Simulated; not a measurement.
# Lattice dynamics of WS2 (P6_3/mmc), part 2 of 2

Task: relax WS2 (P6_3/mmc), then find its harmonic phonons.

DFT PBEsol, scalar-relativistic, plane waves, PAW.

So far. Step 4 (Tight relaxation): The largest force component left is 0.15 meV/Å and the pressure is -0.003 GPa, within the tolerances set. The cell now holds 18.14 Å³/atom. The relaxed cell has a = 3.146, c = 12.698 Å (conventional setting).

The database entry behind the starting cell differs from later determinations by our own check (an axis about 1.4 % long against later determinations), so it need not match the best structure at ambient conditions.

## (5) Linear response at the zone centre

The zone centre is the only wavevector solved here; it holds the modes that light can see, as far as symmetry allows. The response to a homogeneous field gives the Born charges and the dielectric tensor.

input.yaml reads:

```yaml
crystal:
  lattice:
    - [3.1461439664, 0.0, 0.0]
    - [-1.5730719832, 2.7246405989, 0.0]
    - [0.0, 0.0, 12.6983381656]
  atoms:
    - { symbol: W, position: [0.3333333333, 0.6666666667, 0.25] }
    - { symbol: W, position: [0.6666666667, 0.3333333333, 0.75] }
    - { symbol: S, position: [0.3333333333, 0.6666666667, 0.6265506622] }
    - { symbol: S, position: [0.6666666667, 0.3333333333, 0.1265506622] }
    - { symbol: S, position: [0.3333333333, 0.6666666667, 0.8734493378] }
    - { symbol: S, position: [0.6666666667, 0.3333333333, 0.3734493378] }
kpoints:
  mp_grid: { grid: [9, 9, 2] }
hamiltonian:
  xc: pbesol
scf:
  occupations: { method: fixed }
output:
  eigenvalues: true
phonons:
  method: dfpt
  dielectric: true
  rigid_motions: translations
```

On the command line:

```console
dft run input.yaml --threads 4 --pin off --max-ram 14336MiB --backend cpu --events-out ev --progress --plain --runs-dir out
```

Numbers of over 12 decimals in the logs are rounded to 6 here.

What it wrote:

```text
[...]
Crystal: 6 atoms, lattice volume = 108.852 Å³
Basis set: ecut = 420 eV, 2107 PW (Γ), exchange–correlation on 48×48×180 points (8 copies of the dense FFT grid, shifted against one another)
Bands: 32, of which v1, the nominal top of the filled ones, is band 26 counted from 1 (25 counted from 0)
Symmetry: 24 space group operations
k-points: 50 of 162 (irreducible under 2 space group operations, time reversal used)
[...]
SCF iter   1: F=—  HF=-24058.176519 eV  |F-HF|=—  |Δ(HF+E_count)|=         —  Δρ=8.70e-3  dr2=1.52e-1  ethr=1.77e-3  ⟨swp⟩=5.0  Hψ=6431  notcnv=0  defer=144
[...]
SCF iter   9: F=-24058.159536 eV  HF=-24058.159536 eV  |F-HF|=0.00e0  |Δ(HF+E_count)|=  3.38e-10  Δρ=7.93e-8  dr2=8.02e-12  ethr=1.00e-12  ⟨swp⟩=13.2  Hψ=10472  notcnv=0
SCF 1 converged in 9 iterations: F = -24058.159536 eV  dr2 = 8.02e-12
[...]
NSCF: frozen V_eff on 4 k-points
DFPT response loops at Γ: preconditioner auto → Resta (q_TF=auto, 2.412 Å⁻¹)  ε∞=7.1 (no band partly filled); β = 1.00, the filter's whole step (`scf.mixing.beta` (0.50) is not read by the response loops at its default; to damp them type it under 1.00, their step now; it binds the ground state too); Broyden in place of MSR1
── the response to a field inside a basis, on 10×10×2 k-points: an SCF that follows is theirs, and a resumed run solves both again ──
Bands: 27, of which v1, the nominal top of the filled ones, is band 26 counted from 1 (25 counted from 0)
k-points: 30 of 200 (irreducible under 8 space group operations)
[...]
Eigensolver: Dense (30 Hₖ)
SCF iter   1: F=—  HF=-24058.104814 eV  |F-HF|=—  |Δ(HF+E_count)|=         —  Δρ=2.69e-4  dr2=1.87e-5  ethr=1.00e-1
[...]
SCF iter   4: F=-24058.104828 eV  HF=-24058.104828 eV  |F-HF|=7.31e-9  |Δ(HF+E_count)|=   2.19e-8  Δρ=5.32e-6  dr2=2.36e-8  ethr=5.16e-10
SCF 1 converged in 4 iterations: F = -24058.104828 eV  dr2 = 2.36e-8
[...]
WARN: field response: ε∞ stands inside a basis, on 10×10×2 points; the force constants stand on the 9×9×2 k-mesh, whose period is 12.57 times the interband length at k = (0.3333, 0.3333, 0.0000), direct gap 1.864 eV, under 14: take them and everything formed from them as unconverged, and compare with a denser kpoints.mp_grid
SCF converged after 9 iterations
Free energy (F): -24058.159536 eV
[...]
Internal energy: -24058.159536 eV  (E = F + TS)
E sigma→0 (E₀):  -24058.159536 eV
Fermi energy:    11.122031 eV
[...]
--- Band table (eV; the first three rows and the last of 50) ---
  k-point 0: bands = [... 22 lower, 9.0390, 9.4802, 9.9942, 11.1220, 13.5715, 13.5715, 13.5782, 13.5782, ... 2 higher]
  k-point 1: bands = [... 22 lower, 9.0226, 9.0226, 10.7930, 10.7930, 13.5701, 13.5701, 13.5701, 13.5701, ... 2 higher]
  k-point 2: bands = [... 22 lower, 9.0356, 9.7840, 10.0072, 10.7871, 13.1985, 13.4042, 13.4884, 13.5121, ... 2 higher]
  k-point 49: bands = [... 22 lower, 8.8718, 8.8718, 9.8129, 9.8129, 12.8356, 12.8356, 13.8608, 13.8608, ... 2 higher]
--- Phonons (Γ-DFPT): 4 representative perturbations + reference, on 50 of 162 k-points (Σ response iterations 12) ---
  k mesh reduced under 2 symmetry operations, with k and −k counted as one. Each operation leaves every solved perturbation unchanged. A smaller set is not considered because the run solves the response to a homogeneous field
  ASR residual: 5.104e-5 → 0.000e0 eV/Å²; symmetrization residual: 7.473e-6 eV/Å²
  ASR residual per site (eV/Å²): 5.10e-5 5.10e-5 1.27e-5 1.27e-5 1.27e-5 1.27e-5
  Γ frequencies (cm⁻¹): 0.00 0.00 0.00 19.50 19.50 26.22 294.27 294.27 295.45 295.45 354.13 354.13 354.26 354.26 414.87 415.94 434.94 436.36
  ε∞ (high-frequency dielectric tensor):
       13.435239     0.000000     0.000000
        0.000000    13.435239     0.000000
        0.000000     0.000000     5.550057
  ε⁰ (static dielectric tensor: ions relaxed, cell fixed):
       13.500244    -0.000000     0.000000
       -0.000000    13.500244     0.000000
        0.000000     0.000000     5.569210
  ε⁰ − ε∞ (ionic part):
        0.065005    -0.000000     0.000000
       -0.000000     0.065005    -0.000000
        0.000000    -0.000000     0.019153
  softest optical mode at Γ: 19.50 cm⁻¹; the repairs (sum rule, projections) moved no ω² at Γ by more than (1.12 cm⁻¹)²
  Born effective charges Z* (e; rows j = field, columns β = displacement):
    site 0:
        -0.65471   -0.00000    0.00000
        -0.00000   -0.65471   -0.00000
         0.00000   -0.00000   -0.43648
    site 1:
        -0.65471   -0.00000    0.00000
        -0.00000   -0.65471   -0.00000
         0.00000   -0.00000   -0.43648
    site 2:
         0.32736    0.00000   -0.00000
         0.00000    0.32736    0.00000
        -0.00000    0.00000    0.21824
    site 3:
         0.32736    0.00000    0.00000
         0.00000    0.32736   -0.00000
        -0.00000   -0.00000    0.21824
    site 4:
         0.32736   -0.00000    0.00000
        -0.00000    0.32736   -0.00000
        -0.00000   -0.00000    0.21824
    site 5:
         0.32736    0.00000   -0.00000
         0.00000    0.32736    0.00000
         0.00000    0.00000    0.21824
  Z* charge neutrality: 1.286e-2 e pre-enforcement
  solved inside a basis spanned on kpoints, on 10×10×2 k-points, its susceptibility summed on 16×16×4: ε∞ is read to err by 5.7e-2, Z* by 1.9e-2 e (field_mesh: kpoints solves on kpoints); Z* is corrected for what the basis lacks
  optical modes at Γ without the LO–TO term, one row a degenerate level:
      ω (cm⁻¹)  modes    IR ((D/Å)²/amu)
         19.50      2             0.0000
         26.22      1             0.0000
        294.27      2             0.0000
        295.45      2             0.0000
        354.13      2             0.8321
        354.26      2             0.0000
        414.87      1             0.0000
        415.94      1             0.0000
        434.94      1             0.1849
        436.36      1             0.0000
  optical modes at Γ + LO–TO along q̂ = [1.0000, 0.0000, 0.0000]:
      ω (cm⁻¹)  modes    IR ((D/Å)²/amu)
         19.50      2             0.0000
         26.22      1             0.0000
        294.27      2             0.0000
[...]
optical modes at Γ + LO–TO along q̂ = [0.0000, 1.0000, 0.0000]:
      ω (cm⁻¹)  modes    IR ((D/Å)²/amu)
[...]
434.94      1             0.1849
        436.36      1             0.0000
  optical modes at Γ + LO–TO along q̂ = [0.0000, 0.0000, 1.0000]:
      ω (cm⁻¹)  modes    IR ((D/Å)²/amu)
         19.50      2             0.0000
         26.22      1             0.0000
        294.27      2             0.0000
        295.45      2             0.0000
        354.13      2             0.8321
        354.26      2             0.0000
        414.87      1             0.0000
        415.94      1             0.0000
        435.69      1             0.1849
        436.36      1             0.0000
```

The job ended after 40 s (4 threads of Intel Xeon Platinum 8559C (Emerald Rapids), shared host; peak memory 1.2 GiB; 2.5 min of CPU time).

This step gave:

| Item | Value |
| --- | --- |
| sum-rule residual before enforcement | 5.10e-5 eV/Å² |
| miss of the charge sum rule | 0.01286 e |
| estimated error of the dielectric tensor | 0.05733 |
| estimated error of the Born charges | 0.01853 e |
| point group | 6/mmm |
| highest optical mode at the zone centre (no LO-TO term) | 436.4 cm⁻¹ |
| lowest optical zone-centre mode | 19.5 cm⁻¹ |
| mean high-frequency dielectric constant | 10.81 |
| largest Born charge (third of the trace) | -0.5820 e |
| mean static dielectric constant | 10.86 |
| top of the zone-centre spectrum with the field | 436.4 cm⁻¹ |

Without the LO-TO term. Patterns of degenerate modes are one choice out of their space. Modes at Γ, with each element's share of the kinetic energy:

| mode | frequency (cm⁻¹) | symmetry | W % | S % |
| --- | --- | --- | --- | --- |
| 1 | 0.0 | acoustic | 74 | 26 |
| 2 | 0.0 | acoustic | 74 | 26 |
| 3 | 0.0 | acoustic | 74 | 26 |
| 4 | 19.5 | E2g | 74 | 26 |
| 5 | 19.5 | E2g | 74 | 26 |
| 6 | 26.2 | B1g | 74 | 26 |
| 7 | 294.3 | E2u | 0 | 100 |
| 8 | 294.3 | E2u | 0 | 100 |
| 9 | 295.4 | E1g | 0 | 100 |
| 10 | 295.4 | E1g | 0 | 100 |
| 11 | 354.1 | E1u | 26 | 74 |
| 12 | 354.1 | E1u | 26 | 74 |
| 13 | 354.3 | E2g | 26 | 74 |
| 14 | 354.3 | E2g | 26 | 74 |
| 15 | 414.9 | B2u | 0 | 100 |
| 16 | 415.9 | A1g | 0 | 100 |
| 17 | 434.9 | A2u | 26 | 74 |
| 18 | 436.4 | B1g | 26 | 74 |

Displacements in mode 4 (19.5 cm⁻¹), the largest set to 1:
```
W1   1.00  0.00  0.00
W2  -1.00  0.00  0.00
S3  -1.00  0.00  0.00
S4   1.00  0.00  0.00
S5  -1.00  0.00  0.00
S6   1.00  0.00  0.00
```

Displacements in mode 6 (26.2 cm⁻¹), the largest set to 1:
```
W1   0.00  0.00  1.00
W2   0.00  0.00 -1.00
S3   0.00  0.00 -0.99
S4   0.00  0.00  0.99
S5   0.00  0.00 -0.99
S6   0.00  0.00  0.99
```

Optical modes at the zone centre, without and with the macroscopic field of the longitudinal modes; each column is sorted by frequency, so a row need not hold one and the same mode. Modes with and without the field, by row:

| rank among optical modes | no field (cm⁻¹) | q along (1, 0, 0) (cm⁻¹) | q along (0, 0, 1) (cm⁻¹) |
| --- | --- | --- | --- |
| 1 | 19.5 | 19.5 | 19.5 |
| 2 | 19.5 | 19.5 | 19.5 |
| 3 | 26.2 | 26.2 | 26.2 |
| 4 | 294.3 | 294.3 | 294.3 |
| 5 | 294.3 | 294.3 | 294.3 |
| 6 | 295.4 | 295.4 | 295.4 |
| 7 | 295.4 | 295.4 | 295.4 |
| 8 | 354.1 | 354.1 | 354.1 |
| 9 | 354.1 | 354.3 | 354.1 |
| 10 | 354.3 | 354.3 | 354.3 |
| 11 | 354.3 | 355 | 354.3 |
| 12 | 414.9 | 414.9 | 414.9 |
| 13 | 415.9 | 415.9 | 415.9 |
| 14 | 434.9 | 434.9 | 435.7 |
| 15 | 436.4 | 436.4 | 436.4 |

Born charge (rows field, columns displacement) (e), principal values of the symmetric part by kind of site:

| atom | atoms with these values | low | middle | high | mean |
| --- | --- | --- | --- | --- | --- |
| W1 | 2 | -0.6547 | -0.6547 | -0.4365 | -0.5820 |
| S3 | 4 | 0.2182 | 0.3274 | 0.3274 | 0.2910 |

In full for W1:

```
-0.6547  0.0000  0.0000
 0.0000 -0.6547  0.0000
 0.0000  0.0000 -0.4365
```

High-frequency dielectric tensor:

```
13.44  0.00  0.00
 0.00 13.44  0.00
 0.00  0.00  5.55
```

Static dielectric tensor (ions relaxed, fixed cell):

```
13.50  0.00  0.00
 0.00 13.50  0.00
 0.00  0.00  5.57
```

Transverse modes. Infrared lines, with heights relative to the strongest:

| position (cm⁻¹) | lines merged | relative intensity |
| --- | --- | --- |
| 20 | 1 | 0.0 |
| 26 | 1 | 0.0 |
| 294 | 1 | 0.0 |
| 295 | 1 | 0.0 |
| 354 | 2 | 100 |
| 415 | 1 | 0.0 |
| 416 | 1 | 0.0 |
| 435 | 1 | 22 |
| 436 | 1 | 0.0 |

Before it was imposed, the acoustic sum rule was missed by 5.1e-5 eV/Å² and the charge sum rule by 0.013 e. Small misses are needed for a sound result but don't prove that mesh and cutoff are converged. The lowest optical mode is real, 19.5 cm⁻¹.

The log warns of the k mesh: “the force constants stand on the 9×9×2 k-mesh, whose period is 12.57 times the interband length at k = (0.3333, 0.3333, 0.0000), direct gap 1.864 eV, under 14: take them and everything formed from them as unconverged”.

## (6) Outcome

| Item | Value |
| --- | --- |
| space group after relaxation (within 0.01 Å) | P6_3/mmc |
| volume per atom | 18.1 Å³ |
| gap on the k-mesh | 1.20 eV |
| highest optical mode at the zone centre (no LO-TO term) | 436 cm⁻¹ |
| top of the zone-centre spectrum with the field | 436 cm⁻¹ |
| lowest optical zone-centre mode | 19.5 cm⁻¹ |
| mean high-frequency dielectric constant | 10.8 |
| mean static dielectric constant | 10.9 |
| largest Born charge (third of the trace) | -0.582 e |
| imaginary modes at Γ (the only wavevector solved) | none |

What this shows: The structure is stable against zone-centre distortions, since no mode there is imaginary; other wavevectors were not solved, so zone-boundary instabilities are untested. Without the field, the optical modes at Γ span 20 to 436 cm⁻¹. No dispersion was computed. The highest mode in this list at Γ, 436.4 cm⁻¹, is mostly motion of S (74 % of the kinetic energy). The macroscopic field leaves the top of the zone-centre spectrum where it is. Lattice motion adds next to nothing to the dielectric constant. The strongest infrared line is at 354 cm⁻¹. With the field response the log warns that the k mesh is coarse for the force constants too, so the frequencies may not be converged. Spin-orbit coupling is left out, which can matter for the heavy elements here. These are harmonic frequencies at zero temperature: anharmonic shifts, linewidths and thermal expansion are left out.

[Logs are printed without paths, hosts, clocks, repeated set-up lines and the standing remarks that a program may print on its own settings, such as how far it seeks lower states.]

[Hosts, paths, dates, database ids (printed as entryN), source tags and the programs' standing remarks are cut or masked in the printed files.]
